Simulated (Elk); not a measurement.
# CdTe: what the settings do to the optical spectrum, part 2 of 2

Aim: to see which settings the spectrum of CdTe depends on, and what each costs. The cell comes from an older database entry, whose edges can differ from later determinations, mostly by under a per cent.

Elk 11.2.3 (patched build); DFT, PBE, all-electron APW+lo, Dirac cores, scalar-relativistic bands, independent-particle optical response without local fields.

So far. Step 10 (Scissors of 3 eV): ε∞ goes from 9.74 to 5.68, at about the same cost with the bands' step included (this step alone took 1.4 s, against 1.4 s).

The database entry behind the starting cell differs from later determinations by our own check (an axis about 1.1 % short against later determinations), so it need not match the best structure at ambient conditions.

### 11. RPA with local fields (continued)

The runs together. Table of Im ε by photon energy; read off at these points:

| photon energy (eV) | base run | RPA with local fields |
| --- | --- | --- |
| 0.00 | 0 | - |
| 0.50 | 0.556 | 0.547 |
| 1.00 | 1.84 | 1.83 |
| 1.50 | 1.44 | 1.36 |
| 1.75 | 4.09 | 3.94 |
| 2.00 | 2.20 | 2.06 |
| 2.50 | 6.55 | 6.05 |
| 2.62 | 6.97 | 6.42 |
| 3.00 | 6.88 | 6.09 |
| 3.43 | 8.82 | 7.80 |
| 3.50 | 8.22 | 7.38 |
| 4.00 | 7.10 | 5.56 |
| 4.38 | 15.6 | 12.3 |
| 4.41 | 15.3 | 12.3 |
| 4.50 | 14.3 | 11.8 |
| 5.00 | 10.3 | 7.92 |
| 5.11 | 11.3 | 8.93 |
| 5.50 | 9.20 | 8.04 |
| 6.00 | 7.33 | 5.51 |
| 6.50 | 5.52 | 4.80 |
| 7.00 | 3.72 | 3.68 |
| 7.50 | 3.49 | 3.55 |
| 8.00 | 2.29 | 2.42 |
| 8.50 | 1.70 | 1.77 |
| 9.00 | 1.65 | 1.53 |
| 9.50 | 1.25 | 1.28 |
| 10.00 | 1.26 | 1.36 |
| 10.50 | 0.964 | 0.909 |
| 11.00 | 0.977 | 0.976 |
| 11.50 | 1.00 | 1.11 |
| 12.00 | 0.635 | 0.765 |
| 12.50 | 0.733 | 0.687 |
| 13.00 | 0.788 | 0.781 |
| 13.50 | 0.705 | 0.690 |

ε∞ goes from 9.74 to 8.79, at 14 times the base run's time with the bands' step included (this step alone took 4.4 min, against 1.4 s).

### 12. RPA with local fields with scissors of 0.5 eV

elk.in

```
tasks
  320

fxctype
  1

gmaxrf
  2.0

optcomp
  1 1

xctype
  20

nempty
  12

lorbcnd
  .true.

rgkmax
  7.0

swidth
  0.0055124

wplot
  400 100 0
  0.0 0.51449

scissor
  0.018375

sppath
  './'

avec
  0.000000000000 6.056572229426 6.056572229426
  6.056572229426 0.000000000000 6.056572229426
  6.056572229426 6.056572229426 0.000000000000

atoms
  2
  'Te.in'
  1
  0.750000000000 0.750000000000 0.750000000000   0.000 0.000 0.000
  'Cd.in'
  1
  0.000000000000 0.000000000000 0.000000000000   0.000 0.000 0.000

ngridk
  9 9 9
```

On the command line:

```sh
OMP_NUM_THREADS=4 elk
```

The job ended after 4.4 min (4 threads of Arm Neoverse V1, shared host; peak memory 0.09 GiB; 16 min of CPU time).

Read-outs, printed or worked out from the files:

```
electronic dielectric constant ε∞, mean over x, y and z (by symmetry where fewer were run) : 7.651
main peak of Im epsilon, first axis                                                        : 4.896 eV
```

The runs together. Table of Im ε by photon energy; read off at these points:

| photon energy (eV) | base run | RPA with local fields with scissors of 0.5 eV |
| --- | --- | --- |
| 0.00 | 0 | - |
| 0.50 | 0.556 | 0.131 |
| 1.00 | 1.84 | 0.610 |
| 1.50 | 1.44 | 1.86 |
| 1.75 | 4.09 | 0.897 |
| 2.00 | 2.20 | 1.39 |
| 2.50 | 6.55 | 2.09 |
| 2.62 | 6.97 | 2.37 |
| 3.00 | 6.88 | 6.07 |
| 3.43 | 8.82 | 5.91 |
| 3.50 | 8.22 | 6.12 |
| 4.00 | 7.10 | 7.40 |
| 4.38 | 15.6 | 5.61 |
| 4.50 | 14.3 | 5.58 |
| 4.90 | 9.56 | 12.3 |
| 5.00 | 10.3 | 11.8 |
| 5.11 | 11.3 | 10.3 |
| 5.50 | 9.20 | 7.96 |
| 6.00 | 7.33 | 8.08 |
| 6.50 | 5.52 | 5.54 |
| 7.00 | 3.72 | 4.83 |
| 7.50 | 3.49 | 3.72 |
| 8.00 | 2.29 | 3.58 |
| 8.50 | 1.70 | 2.45 |
| 9.00 | 1.65 | 1.79 |
| 9.50 | 1.25 | 1.55 |
| 10.00 | 1.26 | 1.29 |
| 10.50 | 0.964 | 1.38 |
| 11.00 | 0.977 | 0.918 |
| 11.50 | 1.00 | 0.986 |
| 12.00 | 0.635 | 1.12 |
| 12.50 | 0.733 | 0.774 |
| 13.00 | 0.788 | 0.693 |
| 13.50 | 0.705 | 0.789 |

ε∞ goes from 9.74 to 7.65, at 14 times the base run's time with the bands' step included (this step alone took 4.4 min, against 1.4 s). Kernel and scissors change together here, so their effects are mixed.

### 13. RPA with local fields with scissors of 1 eV

elk.in: that of step 12 with these lines changed.

```diff
@@ -32,3 +32,3 @@
 scissor
-  0.018375
+  0.036749
```

On the command line:

```sh
OMP_NUM_THREADS=4 elk
```

Wall time 4.3 min (4 threads); peak memory 0.09 GiB.

Read-outs, printed or worked out from the files:

* electronic dielectric constant ε∞, mean over x, y and z (by symmetry where fewer were run): 6.891
* main peak of Im epsilon, first axis: 5.396 eV

The runs together. Im ε against photon energy; read off at these points:

| photon energy (eV) | base run | RPA with local fields with scissors of 1 eV |
| --- | --- | --- |
| 0.00 | 0 | - |
| 0.50 | 0.556 | 0.0627 |
| 1.00 | 1.84 | 0.169 |
| 1.50 | 1.44 | 0.635 |
| 1.75 | 4.09 | 2.37 |
| 2.00 | 2.20 | 1.88 |
| 2.50 | 6.55 | 1.41 |
| 2.62 | 6.97 | 2.46 |
| 3.00 | 6.88 | 2.10 |
| 3.43 | 8.82 | 6.30 |
| 3.50 | 8.22 | 6.07 |
| 4.00 | 7.10 | 6.14 |
| 4.38 | 15.6 | 7.62 |
| 4.50 | 14.3 | 7.41 |
| 5.00 | 10.3 | 5.59 |
| 5.11 | 11.3 | 7.24 |
| 5.39 | 10.1 | 12.4 |
| 5.50 | 9.20 | 11.9 |
| 6.00 | 7.33 | 7.99 |
| 6.50 | 5.52 | 8.12 |
| 7.00 | 3.72 | 5.56 |
| 7.50 | 3.49 | 4.86 |
| 8.00 | 2.29 | 3.75 |
| 8.50 | 1.70 | 3.62 |
| 9.00 | 1.65 | 2.47 |
| 9.50 | 1.25 | 1.80 |
| 10.00 | 1.26 | 1.56 |
| 10.50 | 0.964 | 1.31 |
| 11.00 | 0.977 | 1.39 |
| 11.50 | 1.00 | 0.927 |
| 12.00 | 0.635 | 0.996 |
| 12.50 | 0.733 | 1.13 |
| 13.00 | 0.788 | 0.782 |
| 13.50 | 0.705 | 0.699 |

ε∞ goes from 9.74 to 6.89, at 14 times the base run's time with the bands' step included (this step alone took 4.3 min, against 1.4 s). Kernel and scissors change together here, so their effects are mixed.

### 14. Cost and result

Times include the step that made the bands; memory is that of the last step alone.

Times are for 4 threads of Arm Neoverse V1, shared host. Results by setting:

| no. | run | electronic dielectric constant ε∞, mean over x, y and z (by symmetry where fewer were run) | time | memory (GiB) |
| --- | --- | --- | --- | --- |
| 1 | independent particles | 9.742 | 20 s | 0.03 |
| 2 | scissors of 0.25 eV | 9.037 | 20 s | 0.03 |
| 3 | scissors of 0.5 eV | 8.477 | 20 s | 0.03 |
| 4 | scissors of 0.75 eV | 8.013 | 20 s | 0.03 |
| 5 | scissors of 1 eV | 7.618 | 20 s | 0.03 |
| 6 | scissors of 1.5 eV | 6.970 | 20 s | 0.03 |
| 7 | scissors of 2 eV | 6.456 | 20 s | 0.03 |
| 8 | scissors of 3 eV | 5.677 | 20 s | 0.03 |
| 9 | RPA with local fields | 8.787 | 4.7 min | 0.12 |
| 10 | RPA with local fields with scissors of 0.5 eV | 7.651 | 4.7 min | 0.09 |
| 11 | RPA with local fields with scissors of 1 eV | 6.891 | 4.6 min | 0.09 |

### 15. What came out

```yaml
electronic_dielectric_constant_eps_infinity_mean_over_x_y_and_z_by_symmetry_where_fewer_were_run_independent_particles: 9.74
```

What this shows: ε∞ moves most in “scissors of 3 eV” (-42 %), “scissors of 2 eV” (-34 %) and “RPA with local fields with scissors of 1 eV” (-29 %). On the mesh the gap is 0.85 eV and the least direct gap 0.85 eV. Across the runs of step 14 the electronic dielectric constant ε∞, mean over x, y and z (by symmetry where fewer were run) runs from 5.68 (scissors of 3 eV) to 9.74 (independent particles), while the wall time spans a factor of 14. In the base spectrum excitons and phonon-assisted transitions are missing, and so are local fields; PBE gaps are as a rule too small, which pulls the onset down and ε∞ up. Spin-orbit coupling is left out although heavy atoms are present. In the base run the sum runs over mesh points 0.19 Å⁻¹ apart with no interpolation, so peaks are partly noise of the mesh; over so small a direct gap single mesh points weigh heavily, so ε∞, n and their changes from run to run can be far off.

[Machine, clock and banner lines and Python warnings are left out of the logs.]

[Logs are printed without paths, hosts, clocks, repeated set-up lines and the standing remarks that a program may print on its own settings, such as how far it seeks lower states.]

[Hosts, paths, dates, database ids (printed as entryN), source tags and the programs' standing remarks are cut or masked in the printed files.]
